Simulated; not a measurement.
# Where H_O puts its levels in the gap of SiO2 (P3_221)

Aim: at which Fermi levels does H_O in SiO2 (P3_221) change its charge? The model is a cell of 72 host atoms with 1 O taken out and 1 H put in.

Program: an electronic-structure code. Level of theory: place-levels on PBEsol runs: charge-transition levels and formation energies with image-charge correction and potential alignment at the atomic sites; PAW set soft_1. Results are calculated unless marked as measured.

**1. The structure**

The cell holds 72 atoms: 24 Si, 47 O and 1 H. Its edges and angles: a = 9.896 Å, b = 9.896 Å, c = 10.882 Å, α = 90.0°, β = 90.0°, γ = 120.0°. It derives from SiO2 (space group P3_221). Nearest the centre at fractional (0.294, 0.427, 0.441): H5 at 0.00 Å, Si11 at 1.62 Å, Si21 at 1.62 Å, O17 at 2.63 Å, O7 at 2.64 Å, O25 at 2.64 Å, O27 at 2.65 Å, O4 at 2.67 Å.

Known beforehand: the electronic dielectric constant, (2.49, 2.49, 2.52), and the static one, (4.63, 4.63, 4.85), from a response run on this crystal (DFPT, PBEsol) at that run's own cell.

The cell's shortest repeat is 9.9 Å.

**2. What was run first**

A transition level is the Fermi level at which two charge states cost the same, so each charge needs its own total energy, at its own relaxed structure.

Each atom starts 0.05 Å or so off its site in a random direction. Forces are taken at one point at (¼, ¼, ¼). The cell holds 1 electron more than the neutral one, with a uniform background that keeps it neutral on the whole.

The sampling was tested on the host first: at the k-points planned (1x1x1 shifted 0.25 0.25 0.25) its energy lies 0.000 eV an atom from the dense-mesh value, under the bound of 0.02 eV set for this test; that bounds the host's error, not the defect's.

One state's input; the others differ in charge, spin, start and seed, and in occupations where the table says so.

Contents of qm1.relax/input.yaml:

```yaml
crystal:
  lattice:
    - [9.89647401, 0.0, 0.0]
    - [-4.94823701, 8.5705979, 0.0]
    - [0.0, 0.0, 10.88248217]
  atoms:
    - { symbol: Si, position: [0.0, 0.23513139, 0.16666667] }
    - { symbol: Si, position: [0.26486861, 0.26486861, 0.0] }
[... 1 atom line left out ...]
    - { symbol: O, position: [0.07267881, 0.36643258, 0.27399048] }
    - { symbol: H, position: [0.29375378, 0.42732119, 0.44065715] }
[... 1 atom line left out ...]
    - { symbol: O, position: [0.20624622, 0.13356742, 0.39267618] }
[... 2 atom lines left out ...]
    - { symbol: Si, position: [0.0, 0.23513139, 0.66666667] }
    - { symbol: Si, position: [0.26486861, 0.26486861, 0.5] }
[... 3 atom lines left out ...]
    - { symbol: O, position: [0.13356742, 0.20624622, 0.60732382] }
[... 1 atom line left out ...]
    - { symbol: O, position: [0.42732119, 0.29375378, 0.55934285] }
[... 3 atom lines left out ...]
    - { symbol: Si, position: [0.23513139, 0.5, 0.33333333] }
[... 3 atom lines left out ...]
    - { symbol: O, position: [0.20624622, 0.63356742, 0.39267618] }
[... 1 atom line left out ...]
    - { symbol: O, position: [0.36643258, 0.57267881, 0.22600952] }
[... 1 atom line left out ...]
    - { symbol: Si, position: [0.26486861, 0.76486861, 0.5] }
[... 5 atom lines left out ...]
    - { symbol: O, position: [0.42732119, 0.79375378, 0.55934285] }
    - { symbol: O, position: [0.36643258, 0.57267881, 0.72600952] }
[... 3 atom lines left out ...]
    - { symbol: O, position: [0.57267881, 0.36643258, 0.27399048] }
[... 12 atom lines left out ...]
    - { symbol: O, position: [0.92732119, 0.29375378, 0.55934285] }
[... 1 atom line left out ...]
    - { symbol: Si, position: [0.5, 0.73513139, 0.16666667] }
[... 5 atom lines left out ...]
    - { symbol: O, position: [0.70624622, 0.63356742, 0.39267618] }
[... 2 atom lines left out ...]
    - { symbol: Si, position: [0.5, 0.73513139, 0.66666667] }
[... 4 atom lines left out ...]
    - { symbol: O, position: [0.63356742, 0.70624622, 0.60732382] }
[... 2 atom lines left out ...]
    - { symbol: O, position: [0.86643258, 0.57267881, 0.72600952] }
  host:
    repeats: [2, 2, 2]
    atoms:
      - { symbol: Si, position: [0.0, 0.47026278, 0.33333333] }
      - { symbol: Si, position: [0.52973722, 0.52973722, 0.0] }
      # ... 7 more atoms of the perfect host
total_charge: -1
basis:
  ecutwfc: 420
  xc_grid: 2
hamiltonian:
  xc: pbesol
  pseudopotentials: { kind: paw, paw: { folder: soft_1 }, xc_functional: pbe }
kpoints:
  mp_grid: { grid: [1, 1, 1], shift: [0.25, 0.25, 0.25] }
scf:
  occupations: { method: fixed }
  max_iter: 60
output:
  forces: true
  charged_corrections:
    epsilon: [2.49, 2.49, 2.52]
    static_epsilon: [4.63, 4.63, 4.85]
    defect_position: [0.293754, 0.427321, 0.440657]
relax:
  f_tol: 0.02
  max_steps: 80
  random_displacement: { amplitude: 0.05, seed: 2069 }
checkpoint:
  write: "../qm1.relax.run"
  compress: false
  write_wavefunctions: true
  write_every: 100000
```

Command:

```sh
$ dft run input.yaml --threads 4 --pin off --max-ram 7536MiB --backend cpu --events-out ev --progress --plain --runs-dir out
```

The relaxed structure is kept and the sampling changed to a 2×2×2 shifted mesh.

The run of this state that the levels use, under PBEsol:

Contents of qm1.point/input.yaml:

```yaml
crystal:
  checkpoint: "../qm1.relax.run"
  host: checkpoint
total_charge: -1
basis:
  ecutwfc: 420
  xc_grid: 2
hamiltonian:
  xc: pbesol
  pseudopotentials: { kind: paw, paw: { folder: soft_1 }, xc_functional: pbe }
kpoints:
  mp_grid: { grid: [2, 2, 2], shift: [0.5, 0.5, 0.5] }
scf:
  occupations: { method: fermi_dirac, width: 0.01 }
  max_iter: 60
output:
  forces: true
  eigenvalues: true
  charged_corrections:
    epsilon: [2.49, 2.49, 2.52]
    static_epsilon: [4.63, 4.63, 4.85]
    defect_position: [0.293754, 0.427321, 0.440657]
  eigenstates: { localisation: true }
  populations: true
  band_densities: [{ bands: [v1, v1] }, { bands: [c1, c1] }]
  write_density: true
  write_potential: true
  volumetric_format: npy
checkpoint:
  read: "../qm1.relax.run"
  write: "../qm1.point.run"
  compress: false
  write_wavefunctions: false
  write_every: 100000
```

Relaxations under PBEsol at one point at (¼, ¼, ¼); times on 4 threads of Arm Neoverse V1, shared host:

| charge | moment (μB) | occupations | outcome | steps | largest displacement against the far atoms (Å) | time |
| --- | --- | --- | --- | --- | --- | --- |
| −1 | 0 | fixed | converged | 28 | 1.59 | 4.6 min |
| 0 | 1 | fixed | converged | 8 | 0.25 | 3 min |
| +1 | 0 | fixed | converged | 9 | 0.27 | 95 s |
| +2 | 1 | fixed | not converged | 1 | - | 2.9 min |
| +2 | 1 | fermi-dirac | converged | 10 | 0.26 | 6 min |

Single points under PBEsol at a 2×2×2 shifted mesh; times on 4 threads of Arm Neoverse V1, shared host:

| charge | moment (μB) | occupations | outcome | time |
| --- | --- | --- | --- | --- |
| −1 | 0 | fermi-dirac | converged | 75 s |
| 0 | 1 | fermi-dirac | converged | 2.6 min |
| +1 | 0 | fermi-dirac | converged | 76 s |
| +2 | 1 | fermi-dirac | converged | 4 min |

Distances (Å) from H5 to the nearest atoms after relaxation with PBEsol:

| charge | moment (μB) | 1. | 2. | 3. | 4. | 5. | 6. |
| --- | --- | --- | --- | --- | --- | --- | --- |
| −1 | 0 | Si 1.54 | O 2.32 | O 2.34 | O 2.61 | O 2.62 | O 2.68 |
| 0 | 1 | Si 1.55 | Si 1.97 | O 2.51 | O 2.60 | O 2.62 | O 2.84 |
| +1 | 0 | Si 1.65 | Si 1.69 | O 2.52 | O 2.55 | O 2.55 | O 2.55 |
| +2 | 1 | Si 1.65 | Si 1.69 | O 2.52 | O 2.54 | O 2.55 | O 2.55 |

**3. place-levels, PBEsol**

A charged cell interacts with its images and the background, and its potential has another zero than the host's. place-levels removes the first by a point-charge model, screened by the static dielectric constant since the ions have relaxed around the charge, and the second by comparing potentials at atoms far from the defect.

The host is a run of the defect-free crystal in the same cutoffs, grids and k-points, so that basis and sampling errors cancel in part in the differences. Its band edges come from a run of the primitive cell that searches the zone for them. The host is run in a cell of 18 atoms on a matching mesh. Chemical potentials are energies per atom of O (O2 molecule) and H (H2 molecule), run with the same functional and cutoff.

Contents of levels.point.yaml:

```yaml
host:
  run: host.point.run
  levels_from: { run: edges.point.run }
states: [qm1.point.run, q0_M1.point.run, qp1.point.run, qp2_M1.point.run]
geometry_from:
  qm1.point.run: qm1.relax.run
  q0_M1.point.run: q0_M1.relax.run
  qp1.point.run: qp1.relax.run
  qp2_M1.point.run: qp2_M1.relax_smeared.run
  host.point.run: host.relax.run
chemical_potentials:
  O:
    energy: -558.291301
    dataset: <sha256 of the dataset>
  H:
    energy: -15.609228
    dataset: "<sha256 of the dataset>"
epsilon: [2.49, 2.49, 2.52]
static_epsilon: [4.63, 4.63, 4.85]
vertical:
  - { from: qm1.point.run, to: qm1.point_neutral.run }
  - { from: qp1.point.run, to: qp1.point_neutral.run }
  - { from: qp2_M1.point.run, to: qp2_M1.point_neutral.run }
```

Command:

```sh
$ dft place-levels levels.point.yaml -- --threads 4 --pin off --max-ram 7536MiB
```

Numbers of over 12 decimals in the logs are rounded to 6 here.

Output:

```text
[... repeated set-up lines and file paths are left out, and long positions are rounded to six places ...]
(+2/+1) 0.000 eV above the valence edge (-0.781 eV without the band-filling correction), 5.722 eV under the conduction edge
(+1/0) 3.710 eV above the valence edge, 2.011 eV under the conduction edge
(0/-1) 3.777 eV above the valence edge, 1.944 eV under the conduction edge
formation energy of charge +2: +3.028 eV with the Fermi level at the valence edge
formation energy of charge +1: +3.028 eV with the Fermi level at the valence edge
formation energy of charge 0: +6.738 eV with the Fermi level at the valence edge
formation energy of charge -1: +10.515 eV with the Fermi level at the valence edge
vertical -1 to 0: no energy, since no alignment is typed
  the change from vertical[0].from (qm1.point.run) to vertical[0].to (qm1.point_neutral.run): by its potential at epsilon [2.49, 2.49, 2.52] it stands at 0.290 0.460 0.409, with an rms radius of about 2.2 Å (1.1 1.6 1.1 Å across the planes of the cell's [...]
vertical +1 to 0: no energy, since no alignment is typed
  the change from vertical[1].from (qp1.point.run) to vertical[1].to (qp1.point_neutral.run): by its potential at epsilon [2.49, 2.49, 2.52] it stands at 0.269 0.389 0.417, with an rms radius of about 2.2 Å (0.8 1.4 1.5 Å across the planes of the cell's [...]
vertical +2 to 0: no energy, since no alignment is typed
  the change from vertical[2].from (qp2_M1.point.run) to vertical[2].to (qp2_M1.point_neutral.run): by its potential at epsilon [2.49, 2.49, 2.52] it stands at 0.270 0.408 0.421, with an rms radius of about 4.1 Å (2.1 2.2 2.7 Å across the planes of the cell's [...]
  edges by pbesol of host.levels_from (edges.point.run), its mesh sampled to repeats of 27.21 Å (the valence edge +0.040 eV and the conduction edge -0.390 eV from those of the host's own run), gap 5.722 eV; the host is sampled to repeats of 19.79 Å
  the defect's cells are sampled to repeats of 19.79 Å, like sampling
  charge +2: -41377.0206 eV with its correction of +1.048 eV, at epsilon [4.63, 4.63, 4.85], aligned at sites: -0.3695 eV, mean over 36 atomic sites at or beyond 4.95 Å from the defect at [0.2938, 0.4273, 0.4407], with -0.004056 for the charge's moments and [...]
  states[3] (qp2_M1.point.run): levels filled in part (TS 0.014 eV): its energy is of no whole electron's
  charge +1: -41375.5534 eV with its correction of +0.329 eV, at epsilon [4.63, 4.63, 4.85], aligned at sites: -0.1176 eV, mean over 36 atomic sites at or beyond 4.95 Å from the defect at [0.2938, 0.4273, 0.4407], with +0.000180 for the charge's moments and [...]
  charge 0: +0.000 eV for its dipole among its images, +0.000 omitted
  charge -1: -41363.5700 eV with its correction of +0.445 eV, at epsilon [4.63, 4.63, 4.85], aligned at sites: +0.0012 eV, mean over 36 atomic sites at or beyond 4.95 Å from the defect at [0.2938, 0.4273, 0.4407], with +0.000000 for the charge's moments and [...]
  of states[3] (qp2_M1.point.run): it parts from the run at its places by a charge that spreads by about 2.2 Å along one vector (1.5 Å or more is wide), by its potential at epsilon [2.49, 2.49, 2.52], taken for that of held ions (one typed too small widens [...]
  of states[2] (qp1.point.run): its displacements don't fall off away from the defect: farther atoms stand 0.028 Å off the host's places. [...]
  of states[1] (q0_M1.point.run): its displacements don't fall off away from the defect: farther atoms stand 0.026 Å off the host's places. [...]
  of states[0] (qm1.point.run): it parts from the run at its places by a charge that spreads by about 1.6 Å along one vector (1.5 Å or more is wide), by its potential at epsilon [2.49, 2.49, 2.52], taken for that of held ions (one typed too small widens it), [...]
  of vertical[0].from (qm1.point.run): its displacements don't fall off away from the defect: farther atoms stand 0.071 Å off the host's places. [...]
  of vertical[0].to (qm1.point_neutral.run): its displacements don't fall off away from the defect: farther atoms stand 0.071 Å off the host's places. [...]
  of vertical[1].from (qp1.point.run): its displacements don't fall off away from the defect: farther atoms stand 0.028 Å off the host's places. [...]
  of vertical[1].to (qp1.point_neutral.run): its displacements don't fall off away from the defect: farther atoms stand 0.028 Å off the host's places. [...]
  vertical[2].from (qp2_M1.point.run): levels filled in part (TS 0.014 eV): its energy is of no whole electron's
  of vertical[2].from (qp2_M1.point.run): its displacements don't fall off away from the defect: farther atoms stand 0.029 Å off the host's places. [...]
  of vertical[2].to (qp2_M1.point_neutral.run): its displacements don't fall off away from the defect: farther atoms stand 0.029 Å off the host's places. [...]
```

Elapsed: 0.5 s, on 4 threads of Arm Neoverse V1, shared host.

Levels between the charges placed, in eV above the valence top:

|  | gap (eV) | (+2/+1) | (+1/0) | (0/−1) |
| --- | --- | --- | --- | --- |
| PBEsol | 5.72 | 0.00 | 3.71 | 3.78 |

Corrections by state:

| charge | moment (μB) | image terms and alignment (eV) | band filling (eV) | ε used | over the lowest of its charge, as the program ranks them, band filling apart (eV) |
| --- | --- | --- | --- | --- | --- |
| +2 | 1.0 | 1.048 | -0.781 | principal values (4.63, 4.63, 4.85) | 0.000 |
| +1 | 0.0 | 0.329 | - | principal values (4.63, 4.63, 4.85) | 0.000 |
| 0 | 1.0 | 0.000 | - | - | 0.000 |
| −1 | 0.0 | 0.445 | - | principal values (4.63, 4.63, 4.85) | 0.000 |

The charged structures listed were also run neutral, and place-levels reads from each pair, by the potential or the spins, how wide the charge is by which they differ; that can be the carrier of either run.

| charge | rms radius (Å) | spread where it is widest against the cell (Å) | wide from (Å) | reading |
| --- | --- | --- | --- | --- |
| +2 | 4.1 | 2.18 | 1.48 | wide |
| +1 | 2.2 | 1.44 | 1.48 | narrow |
| −1 | 2.2 | 1.58 | 1.48 | wide |

The neutral runs of these pairs need not share the spin of the lowest neutral state, and very wide values only mean spread over the cell.

From the program's caveats on the states, each cut to its opening words:

- charge +2 (1 μB): it parts from the run at its places by a charge that spreads by about 2.2 Å along one vector (1.5 Å or more is wide), by its potential at epsilon [2.49, 2.49, [...]
- charge +2 (1 μB): a band-filling correction moves a carrier to the host's band edge, which changes its energy by -0.781 eV
- charge +2 (1 μB): its alignment with the host at atomic sites is doubtful: the mean over the far sites moves by +0.1171 eV from their farther parts to their nearer, more than [...]
- charge +2 (1 μB): its displacements don't fall off away from the defect: farther atoms stand 0.029 Å off the host's places
- charge +1: its displacements don't fall off away from the defect: farther atoms stand 0.028 Å off the host's places
- charge 0 (1 μB): its displacements don't fall off away from the defect: farther atoms stand 0.026 Å off the host's places
- charge 0 (1 μB): flagged: stability check not made
- charge −1: it parts from the run at its places by a charge that spreads by about 1.6 Å along one vector (1.5 Å or more is wide), by its potential at epsilon [2.49, 2.49, [...]
- charge −1: its displacements don't fall off away from the defect: farther atoms stand 0.071 Å off the host's places

The host's formation energy from the elements is -2.850 eV per atom; it sets how far the chemical potentials can move.

Limit set by the element alone; other compounds of these elements are not counted. Chemical potentials from the elements' reference states: O 0.00 eV, Si -8.55 eV, H 0.00 eV. Formation energies (O-rich), with the Fermi level at the valence top and at the conduction bottom (gap 5.72 eV):

| charge | at valence top (eV) | at conduction bottom (eV) | correction included (eV) |
| --- | --- | --- | --- |
| +2 | 3.03 | 14.47 | 0.27 |
| +1 | 3.03 | 8.75 | 0.33 |
| 0 | 6.74 | 6.74 | 0.00 |
| −1 | 10.52 | 4.79 | 0.45 |

Fermi level (eV), lowest formation energy (eV) and a bar from the least value:
```
     0.00       3.03 
     0.52       3.55 ####
     1.04       4.07 #########
     1.56       4.59 #############
     2.08       5.11 #################
     2.60       5.63 #####################
     3.12       6.15 ##########################
     3.64       6.67 ##############################
     4.16       6.35 ###########################
     4.68       5.83 #######################
     5.20       5.31 ###################
     5.72       4.79 ###############
```

[end of part 1 of 2]

[Logs are printed without paths, hosts, clocks, repeated set-up lines and the standing remarks that a program may print on its own settings, such as how far it seeks lower states.]

[Hosts, paths, dates, database ids (printed as entryN), source tags and the programs' standing remarks are cut or masked in the printed files.]

[Where a table of states has a column of steps, it counts the stored structures, which are thinned; the runs took as many ionic steps or more.]

[A defect's name tells the site on which it was built; relaxed atoms can leave that site.]

[For some hosts the program warned that the k-mesh of the response run may be too coarse for force constants and the static dielectric constant; such warnings are not shown here.]
